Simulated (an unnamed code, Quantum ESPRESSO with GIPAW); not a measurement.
# 27Al and 35Cl NMR of AlCl3, calculated, part 2 of 2

Aim: the magnetic shielding tensor of every site in AlCl3 and the field gradients at its nuclei.

Quantum ESPRESSO with GIPAW; PBEsol.

So far. Step 3 (Magnetic response): In this run the largest span is that of Cl(1) (site symmetry m), with principal values 443.7, 627.5 and 705.4 ppm.

## (4) Quadrupolar couplings

Level of this step: DFT, PBEsol, plane-wave PAW, default files, scalar-relativistic, field gradients (unnamed code).

27Al and 35Cl have a quadrupole moment, which couples to the field gradient and broadens the lines. The gradient is a property of the ground-state density and needs no response; it is taken from a second code that counts the whole PAW charge. C_Q = eQV_zz/h, with Q = 0.1466 barn for 27Al, -0.08112 barn for 35Cl.

This step: DFT, PBEsol, plane-wave PAW, default files (PAW set soft_2), scalar-relativistic, field gradients (unnamed code), on the same atoms.

File input.yaml:

```yaml
crystal:
  lattice:
    - [2.957, -5.117, 0.0]
    - [2.957, 5.117, 0.0]
    - [-1.9253310823, 0.0, 5.8387502279]
  atoms:
    - { symbol: Cl, position: [0.7841418963, 0.7841418963, 0.7720904331] }
    - { symbol: Cl, position: [0.2158581037, 0.2158581037, 0.2279095669] }
    - { symbol: Cl, position: [0.4264672304, 0.0695172482, 0.7738451465] }
    - { symbol: Cl, position: [0.9304827518, 0.5735327696, 0.2261548535] }
    - { symbol: Cl, position: [0.5735327696, 0.9304827518, 0.2261548535] }
    - { symbol: Cl, position: [0.0695172482, 0.4264672304, 0.7738451465] }
    - { symbol: Al, position: [0.1665672717, 0.8334327283, 0.0] }
    - { symbol: Al, position: [0.8334327283, 0.1665672717, 0.0] }
kpoints:
  mp_grid: { grid: [4, 4, 3] }
scf:
  occupations: { method: fixed }
hamiltonian:
  xc: pbesol
  pseudopotentials: { kind: paw, frozen_core: stored }
output:
  forces: false
  stress: false
  efg: { quadrupole_moments_barn: { Cl: -0.08112, Al: 0.1466 } }
```

Run with:

```
dft run input.yaml --threads 4 --pin off --max-ram 8192MiB --backend cpu --events-out ev --progress --plain --runs-dir out
```

Log:

```text
[... set-up, SCF cycles and energies left out ...]
--- PAW observables at the nuclei: V_zz in 10²¹ V/m², potentials from the cell's mean, atoms counted from 1 ---
  atom   1  Cl V_zz =   -11.735304   η = 0.5973   by run symmetry: allowed   C_q = +23.0185 MHz
  atom   2  Cl V_zz =   -11.735304   η = 0.5973   by run symmetry: allowed   C_q = +23.0185 MHz
  atom   3  Cl V_zz =   -11.697395   η = 0.6182   by run symmetry: allowed   C_q = +22.9441 MHz
  atom   4  Cl V_zz =   -11.697395   η = 0.6182   by run symmetry: allowed   C_q = +22.9441 MHz
  atom   5  Cl V_zz =   -11.697395   η = 0.6182   by run symmetry: allowed   C_q = +22.9441 MHz
  atom   6  Cl V_zz =   -11.697395   η = 0.6182   by run symmetry: allowed   C_q = +22.9441 MHz
  atom   7  Al V_zz =    +0.054921   η = 0.1530   by run symmetry: allowed   C_q = +0.1947 MHz
  atom   8  Al V_zz =    +0.054921   η = 0.1530   by run symmetry: allowed   C_q = +0.1947 MHz
[the lines on potentials at the nuclei are left out]
```

The job ended after 1.2 s (4 threads of Arm Neoverse V1, shared host; peak memory 0.46 GiB).

Among nuclei of half-integer spin the second-order effect is largest for 35Cl on Cl(2) (spin 3/2, C_Q 22.94 MHz): at 9.4 T it moves the centre of gravity of the MAS line by -9627 ppm from δ_iso, and by a quarter of that at twice the field, by δ_Q = −(3/40)(C_Q/ν0)²(1 + η²/3)[I(I+1) − 3/4]/[I²(2I−1)²] × 10⁶ ppm with ν0 = 39.3 MHz. A line so broad is out of reach of MAS and is recorded static.

## (5) NMR parameters by site

Covalently bonded atoms count as neighbours within 1.18 times the sum of their radii. Otherwise a cation's neighbours lie within 1.2 times its shortest bond (1.3 for large cations, each anion's radius taken off where they differ), and an anion's are the cations that count it.

```
 site  atom no.  atoms in cell  surroundings  bonds (Å)  σ_iso (ppm)  C_Q (MHz)   η_Q
Cl(1)         1              2  bound to Al2      2.319        592.2       23.0  0.60
Cl(2)         3              4  bound to Al2      2.318        589.1       22.9  0.62
   Al         7              2         AlCl6      2.318        532.4       0.19  0.15
```

The 2 Cl sites spread over 3.0 ppm in shielding, from Cl(2) (least shielded) to Cl(1).

Simulated spectrum: 35Cl static powder, 9.4 T (39.3 MHz), central transition to second order, lines broadened by 1386 ppm; the axis counts ppm from the isotropic position of Cl(1), as −Δσ; rigid lattice, with dipolar and J couplings and satellite transitions left out.

(offset (ppm), intensity): (31566, 0.00), (28901, 0.00), (26235, 0.00), (23570, 0.08), (21110, 0.27), (18445, 0.30), (15780, 0.33), (13319, 0.37), (10654, 0.52), (8809, 1.00), (7989, 0.88), (5529, 0.60), (2864, 0.58), (198, 0.62), (-2467, 0.62), (-4927, 0.63), (-7592, 0.68), (-10257, 0.85), (-11077, 0.90), (-12717, 0.73), (-15383, 0.60), (-18048, 0.53), (-20508, 0.49), (-23173, 0.45), (-25838, 0.42), (-28504, 0.40), (-30964, 0.38), (-33629, 0.36), (-36294, 0.35), (-38754, 0.33), (-41420, 0.32), (-44085, 0.30), (-46545, 0.06), (-49210, 0.00), (-51875, 0.00), (-54336, 0.00)

Most prominent maxima (ppm: height): 8809: 1.00, -11077: 0.90.

## (6) Other settings and structures

Each row names what was changed: the structure as given shows what the relaxation did; another mesh tests the sampling of the zone; another functional shows how far the paramagnetic term hangs on the exchange-correlation form; another cutoff tests the basis.

Changes of σ_iso (ppm) against the run above (PBEsol, cutoffs 55 and 330 Ry, mesh 3×3×3). A run is marked as doubtful where the f-sum miss passes 0.015 electrons, or that much for each three atoms in larger cells (with Tl, Pb, Hg, Bi or Sn a third of that, or a mesh spacing over 0.26 Å⁻¹), or where the susceptibility is unphysically large.

```
                                      run  f-sum miss  Cl(1)  Cl(2)     Al
                       structure as given       0.019   +3.1   +1.3   +0.4
                               mesh 4×4×3      0.0055   +7.6   +7.4   +0.3
                                      LDA       0.023  -33.9  -33.9  -11.4
cutoffs 40 and 240 Ry (coarse on purpose)       0.021   +0.0   -0.0   -0.0
                      mesh 2×2×2 (marked)        0.35  -94.0  -83.5   -5.5
```

The largest move is -94.0 ppm, on Cl(1), from mesh 2×2×2.

## (7) Summary of results

| Property | Result |
| --- | --- |
| 27Al shielding without shape term | 532.4 ppm |
| 27Al size of C_Q | 0.19 MHz |
| 35Cl shielding without shape term | 589.1, 592.2 ppm |
| 35Cl size of C_Q | 22.94, 23.02 MHz |

**Reading.** 27Al has one site (AlCl6), with isotropic shielding 532.4 ppm (shape term left out) and C_Q 0.19 MHz. A shift needs a reference, δ = σ_ref − σ, fixed on measured compounds; for 27Al of this kind at this level too few were at hand, or they scattered too widely about a line, so none is given. Going to mesh 4×4×3 changes no isotropic shielding by more than 7.6 ppm, a first measure of the error left in that respect. A higher cutoff was not carried through on these files. The run with cutoffs 40 and 240 Ry is off by 0.0070 ppm on Al. The largest change with the functional is 33.9 ppm in absolute shielding; part of that drops out once each functional has its own reference line. This build of gipaw.x prints that it is not audited and that its numbers are no references by themselves. It also reports spline_ps as false although the input sets it; why was not traced. The field gradients use PAW files made for PBE.

[Banner, clock, file and message-heading lines were taken out of the pw.x and gipaw.x logs.]

[Logs are printed without paths, hosts, clocks, repeated set-up lines and the standing remarks that a program may print on its own settings, such as how far it seeks lower states.]

[Hosts, paths, dates, database ids (printed as entryN), source tags and the programs' standing remarks are cut or masked in the printed files.]

[Where no reference line passes its bar on scatter, no shift is given, so a measured shift of this compound may stand uncompared.]

[This study's Quantum ESPRESSO runs used a patched development version (8.0dev).]
